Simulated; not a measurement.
# ZnO (P6_3mc): S_O, q = +1, part 2 of 2

How does the lattice of ZnO (P6_3mc) respond to S_O at charge +1, and which states lie at the filling edge? The model is a cell of 72 host atoms with 1 O taken out and 1 S put in.

Plane-wave PAW DFT, r2SCAN; relaxation and single points of a defect supercell at fixed charge in a uniform background.

So far: Starting point; Relaxation, r2SCAN.

### 3. Single point

Level of this step: plane-wave PAW DFT, r2SCAN; single point of a charged defect supercell on the structure relaxed with r2SCAN; PAW set soft_1.

The relaxed structure is kept and the sampling changed to a 2×2×2 shifted mesh. This run also reports how far each state near the gap is spread, and the spin density at the nuclei.

The sampling is now a 2×2×2 shifted mesh.

qp1_M1.point/input.yaml

```yaml
crystal:
  checkpoint: "../qp1_M1.relax.run"
  host: checkpoint
total_charge: 1
basis:
  ecutwfc: 500
  xc_grid: 2
hamiltonian:
  xc: r2scan
  pseudopotentials: { kind: paw, paw: { folder: soft_1 } }
kpoints:
  mp_grid: { grid: [2, 2, 2], shift: [0.5, 0.5, 0.5] }
magnetization:
  spin_polarized: true
  initial_magnetization: 1
  spin_locking: { lock_magnetization: hard }
scf:
  occupations: { method: fermi_dirac, width: 0.01 }
  max_iter: 80
output:
  forces: true
  eigenvalues: true
  charged_corrections:
    epsilon: [5.3, 5.3, 5.34]
    static_epsilon: [10.07, 10.07, 10.93]
    defect_position: [0.555556, 0.444444, 0.439946]
  eigenstates: { localisation: true }
  populations: true
  efg: {}
checkpoint:
  read: "../qp1_M1.relax.run"
  write: "../qp1_M1.point.run"
  compress: false
  write_wavefunctions: false
  write_every: 100000
```

Command:

```sh
> dft run input.yaml --threads 4 --pin off --max-ram 15073MiB --backend cpu --events-out ev --progress --plain --runs-dir out
```

Numbers of over 12 decimals in the logs are rounded to 6 here.

Output:

```text
[...]
crystal.checkpoint: the structure is that of <dir>, a `relax` run, at its step 6: its result, under r2scan at a charge of 1 e; 72 atoms read, 0 with a starting moment; crystal.structure_sha256 for this input is
[...]
Crystal: 72 atoms, lattice volume = 850.248 Å³
Basis set: ecut = 500 eV, 21561 PW (Γ), exchange–correlation on 144×144×160 points (8 copies of the dense FFT grid, shifted against one another)
Bands: 396, of which v1, the nominal top of the filled ones, is band 324 counted from 1 (323 counted from 0)
Symmetry: 1 space group operations
[...]
k-points: 4 of 8 (time reversal used)
[...]
Stability of the state it starts from, as read at its close in the collinear treatment: not read, because the mixer in use, unlike msr1, does not test its closes by its own steps (another_mixer); its run was given moments
Starting moments: Σ|m| = 1 μB on 72 of 72 sites; this step starts from the density that it was given
[...]
SCF iter   1: F=—  HF=-140562.243900 eV  |F-HF|=—  |Δ(HF+E_count)|=         —  Δρ=2.45e-3 (↑6.34e-4 ↓2.45e-3)  dr2=5.74e-2  dr2_τ=6.46e-4  dr2_m=1.39e-2  M=1.000 μB ∫|m|=1.203 μB  β_m=1.20  ethr=8.64e-6  ⟨swp⟩=6.2  Hψ=21315  notcnv=0
[...]
spin=Collinear: Kerker preconditioning applied to the charge; magnetization (m = ρ↑ − ρ↓) channel mixes plain (no charge-response kernel on spin).
SCF iter   2: F=—  HF=-140562.248933 eV  |F-HF|=—  |Δ(HF+E_count)|=   5.03e-3  Δρ=9.94e-4 (↑8.10e-4 ↓9.94e-4)  dr2=4.09e-2  dr2_τ=7.78e-5  dr2_m=2.62e-4  M=1.000 μB ∫|m|=1.204 μB  β_m=1.20  ethr=8.64e-6  ⟨swp⟩=3.2  Hψ=7319  notcnv=0  κ⁻¹=1.0e0(r=1)
[...]
SCF iter  13: F=-140562.247861 eV  HF=-140562.247861 eV  |F-HF|=7.16e-9  |Δ(HF+E_count)|=   9.87e-9  Δρ=8.64e-7 (↑7.34e-7 ↓8.64e-7)  dr2=1.33e-8  dr2_τ=1.15e-10  dr2_m=3.96e-10  M=1.000 μB ∫|m|=1.204 μB  ethr=1.22e-11  ⟨swp⟩=3.0  Hψ=8098  notcnv=0
SCF 1 converged in 13 iterations: F = -140562.247861 eV  dr2 = 1.33e-8
[...]
this state was not tested for a lower state beside it, because the mixer in use, unlike msr1, does not test its closes by its own steps (another_mixer; see scf.mixing.algorithm and scf.lower_state_search)
SCF converged after 13 iterations
Magnetization: 1.0000 μB (324.0000 up, 323.0000 down)
Absolute magnetization: 1.2101 μB (∫|ρ↑−ρ↓|, with the PAW one-centre terms)
[...]
Per-site moments (μB) at R_I (Å): [(0.00646813, 0.811417), (0.00469696, 0.810224), (0.039109, 0.801675), [... 69 left out ...]
Free energy (F): -140562.247861 eV
[...]
Internal energy: -140562.241553 eV  (E = F + TS)
E sigma→0 (E₀):  -140562.244707 eV
Entropy (-TS):   -0.006309 eV (-0.088 meV/atom)
Fermi energy:    6.964666 (↑ 8.069087, ↓ 6.950419) eV
[...]
--- Forces (eV/Å), atoms counted from 1 ---
  atom   1  Zn     0.00197743     0.00321657    -0.03156081
  atom   2  Zn    -0.01131551     0.02221195     0.00665341
  atom   3  O      0.01941532     0.00349054    -0.00846744
  [... 7 atoms left out ...]
  atom  11  O     -0.05037991    -0.05760838    -0.01496338
  [... 15 atoms left out ...]
  atom  27  O     -0.01813647    -0.03303831    -0.00342516
  [... 2 atoms left out ...]
  atom  30  Zn     0.07768789     0.01036549    -0.00549932
  [... 2 atoms left out ...]
  atom  33  Zn    -0.02468916     0.01544241     0.01786320
  [... 1 atom left out ...]
  atom  35  S      0.00894099    -0.00806693    -0.00583801
  [... 1 atom left out ...]
  atom  37  Zn    -0.04415349     0.03006237    -0.00742896
  atom  38  Zn     0.02939297    -0.01408417    -0.03715898
  [... 20 atoms left out ...]
  atom  59  O      0.01891493     0.02735989     0.00381034
  [... 2 atoms left out ...]
  atom  62  Zn     0.03657577    -0.07267248    -0.00200175
  [... 10 atoms left out ...]
  max |Σ_I F_I| component: 9.86e-3 eV/Å
--- PAW observables at the nuclei: V_zz in 10²¹ V/m², potentials from the cell's mean, atoms counted from 1 ---
  [... 4 lines on atoms farther from the defect left out ...]
  atom   3  O  V_zz =    +1.115834   η = 0.2513   by run symmetry: allowed
            electrostatic potential = -623.893704 V   contact ρ = 2155.438307 e/Å³   contact ρ_s (e/Å³): all electrons +0.046761, valence +0.123028
  [... 14 lines on atoms farther from the defect left out ...]
  atom  11  O  V_zz =    +1.489686   η = 0.6587   by run symmetry: allowed
[...]
atom  27  O  V_zz =    +1.413021   η = 0.6497   by run symmetry: allowed
[...]
atom  30  Zn V_zz =    +3.394101   η = 0.0328   by run symmetry: allowed
[...]
atom  33  Zn V_zz =    +3.649946   η = 0.0023   by run symmetry: allowed
[...]
atom  35  S  V_zz =    +1.074492   η = 0.4371   by run symmetry: allowed
[...]
atom  37  Zn V_zz =    +1.197396   η = 0.1540   by run symmetry: allowed
[...]
atom  38  Zn V_zz =    +3.618694   η = 0.0136   by run symmetry: allowed
[...]
atom  59  O  V_zz =    +1.402810   η = 0.6532   by run symmetry: allowed
[...]
atom  62  Zn V_zz =    +3.357682   η = 0.0271   by run symmetry: allowed
[...]
F Makov-Payne    = n/a  (the rows are of the electrons' constant alone; dft place-levels tells what screens the charge)
[...]
--- Band table (eV; the first three rows and the last of 8) ---
[...]
[... further k-points left out ...]
--- Löwdin populations: 72 sites ---
  site symbol       q [e]    m [muB]
     0     Zn     10.5071     0.0031
     1     Zn     10.5101     0.0023
     2      O      7.2925     0.0446
  [... 7 atoms left out ...]
    10      O      7.2961     0.0362
  [... 15 atoms left out ...]
    26      O      7.2961     0.0361
  [... 2 atoms left out ...]
    29     Zn     10.5379     0.0074
  [... 2 atoms left out ...]
    32     Zn     10.5369     0.0051
  [... 1 atom left out ...]
    34      S      7.0793     0.1224
  [... 1 atom left out ...]
    36     Zn     10.5112     0.0023
    37     Zn     10.5366     0.0072
  [... 20 atoms left out ...]
    58      O      7.2961     0.0361
  [... 2 atoms left out ...]
    61     Zn     10.5378     0.0074
  [... 10 atoms left out ...]
  spilling = 0.009126 (of n_electrons = 647.000000)
```

Run time: 8.8 min. Hardware: 4 threads of Arm Neoverse V2, shared host; peak memory 8.3 GiB; 33 min of CPU time.

In the SCF lines HF is the Harris–Foulkes energy and dr2 the Hartree energy of the density residual, in eV; the loop may stop once dr2 is under the threshold and the program's other checks hold. Hψ counts applications of the Hamiltonian.

Under r2SCAN at a 2×2×2 shifted mesh the largest force component on this structure is 0.10 eV/Å.

From eigenstates.tsv, first k-point; energies on the run's zero. The participation number counts the atoms that a state is spread over, of 72; bands count from 0.

| spin | band | energy (eV) | occupation | participation | largest share on | share |
| --- | --- | --- | --- | --- | --- | --- |
| down | 318 | 6.623 | 1.00 | 50.2 | O44 | 0.04 |
| down | 319 | 6.684 | 1.00 | 56.3 | S35 | 0.04 |
| down | 320 | 6.716 | 1.00 | 31.4 | S35 | 0.12 |
| down | 321 | 6.740 | 1.00 | 45.8 | S35 | 0.07 |
| down | 322 | 6.853 | 1.00 | 36.6 | S35 | 0.10 |
| down | 323 | 6.943 | 0.67 | 30.9 | S35 | 0.12 |
| down | 324 | 9.769 | 0.00 | 70.9 | O24 | 0.02 |
| down | 325 | 10.608 | 0.00 | 59.6 | O48 | 0.03 |
| down | 326 | 10.684 | 0.00 | 58.1 | O39 | 0.03 |
| down | 327 | 10.935 | 0.00 | 68.2 | O20 | 0.02 |
| down | 328 | 11.514 | 0.00 | 58.1 | O52 | 0.03 |
| up | 318 | 6.592 | 1.00 | 46.1 | O44 | 0.04 |
| up | 319 | 6.644 | 1.00 | 58.4 | O51 | 0.03 |
| up | 320 | 6.660 | 1.00 | 33.2 | S35 | 0.11 |
| up | 321 | 6.690 | 1.00 | 43.1 | S35 | 0.08 |
| up | 322 | 6.810 | 1.00 | 41.4 | S35 | 0.09 |
| up | 323 | 6.881 | 1.00 | 42.7 | S35 | 0.09 |
| up | 324 | 9.749 | 0.00 | 70.9 | O24 | 0.02 |
| up | 325 | 10.590 | 0.00 | 59.6 | O48 | 0.03 |
| up | 326 | 10.665 | 0.00 | 58.2 | O39 | 0.03 |
| up | 327 | 10.917 | 0.00 | 68.2 | O20 | 0.02 |
| up | 328 | 11.497 | 0.00 | 58.0 | O52 | 0.03 |

Löwdin populations of the atoms near the centre, and their excess over far atoms of the same element, which can also hold differences between inequivalent host sites (the log counts sites from 0):

| atom | distance from the centre (Å) | electrons | excess |
| --- | --- | --- | --- |
| S35 | 0.04 | 7.079 | - |
| Zn30 | 2.21 | 10.538 | 0.028 |
| Zn62 | 2.21 | 10.538 | 0.028 |
| Zn38 | 2.24 | 10.537 | 0.027 |
| Zn33 | 2.29 | 10.537 | 0.027 |
| Zn37 | 3.19 | 10.511 | 0.002 |
| O27 | 3.27 | 7.296 | -0.009 |
| O59 | 3.27 | 7.296 | -0.009 |

The largest moments in the atoms' spheres: S35 0.07, O3 0.04, O67 0.04, O59 0.03, O11 0.03, O27 0.03 μB.

Isotropic hyperfine couplings from the contact spin densities (Fermi contact term with core polarisation, no dipolar part), the largest:

| atom | isotope | distance from the centre (Å) | contact spin density (e/Å³) | A (MHz) |
| --- | --- | --- | --- | --- |
| Zn62 | 67Zn | 2.21 | -0.270 | -11.2 |
| Zn30 | 67Zn | 2.21 | -0.269 | -11.2 |
| Zn38 | 67Zn | 2.24 | -0.255 | -10.6 |
| Zn22 | 67Zn | 4.98 | -0.224 | -9.3 |
| Zn33 | 67Zn | 2.29 | -0.222 | -9.2 |
| S35 | 33S | 0.04 | 0.165 | 8.4 |
| Zn14 | 67Zn | 4.97 | -0.180 | -7.5 |
| Zn46 | 67Zn | 4.97 | -0.179 | -7.4 |
| Zn6 | 67Zn | 3.79 | -0.143 | -5.9 |
| Zn70 | 67Zn | 3.79 | -0.143 | -5.9 |

From the caveats of place-levels on the r2SCAN run of this state at a 2×2×2 shifted mesh, each cut to its opening words:

- charge +1 (1 μB): it parts from the run at its places by a charge that spreads by about 2.6 Å along one vector (1.5 Å or more is wide), by its potential at epsilon [5.3, 5.3, [...]
- charge +1 (1 μB): a band-filling correction moves a carrier to the host's band edge, which changes its energy by -0.149 eV
- charge +1 (1 μB): its displacements don't fall off away from the defect: farther atoms stand 0.024 Å off the host's places
- charge +1 (1 μB): its moments are held at its close (magnetization.spin_locking), by a field of 0.014 eV a Bohr magneton, and its energy and levels are of the state that this [...]
- charge +1 (1 μB): flagged: stability check not made

### 4. What came out

```
charge                                                                 : +1
total moment                                                           : 1.00 μB, locked in the input
energy gained in the first finished relaxation of this state as set up : 3.48 eV, from the randomly displaced start
largest displacement from the ideal sites                              : 0.31 Å
neighbours of S35                                                      : Zn 2.23, Zn 2.23, Zn 2.23, Zn 2.26, Zn 3.23, O 3.27, O 3.27, O 3.27, O 3.28, O 3.28, O 3.28, O 3.29, O 3.29, O 3.29 Å
move of S35 off its site                                               : 0.03 Å
states at the filling edge                                             : filled in part
largest moment in an atom's sphere                                     : 0.07 μB on S35
```

**Reading.** At charge +1 the cell relaxes by 3.48 eV from its start (a figure that depends in part on that start) in its first finished relaxation; after the last one (r2SCAN) atoms stand up to 0.31 Å from the ideal sites. place-levels (r2SCAN) holds charge +1 at 1 μB, and puts (+1/0) at 0.00 eV (with band filling) above the valence top, with a gap of 1.23 eV. The energy fell by 3.480 eV from the randomly displaced start; against the sites as typed, Zn33 ends farthest off, by 0.31 Å, once the mean shift is taken out. Against a neutral run at the same places, place-levels reads the difference in charge as wide (2.62 Å where it is widest against the cell, wide from 1.46 Å); the carrier so read can be that of either run. Under r2SCAN at a 2×2×2 shifted mesh, some levels at the filling edge are filled in part, under a smearing of 0.01 eV. Under r2SCAN at a 2×2×2 shifted mesh, the place-levels run that reads this state adds a band-filling term of -0.15 eV, which it does where it finds carriers beyond a band edge of the host. Under r2SCAN the spin or a carrier reads as spread out; as far as it is, those hyperfine couplings shrink as the cell grows and aren't those of a centre alone. Limits: r2SCAN makes the gap too small and tends to spread out bound carriers.

[Logs are printed without paths, hosts, clocks, repeated set-up lines and the standing remarks that a program may print on its own settings, such as how far it seeks lower states.]

[Hosts, paths, dates, database ids (printed as entryN), source tags and the programs' standing remarks are cut or masked in the printed files.]

[A defect's name tells the site on which it was built; relaxed atoms can leave that site.]

[For some hosts the program warned that the k-mesh of the response run may be too coarse for force constants and the static dielectric constant; such warnings are not shown here.]
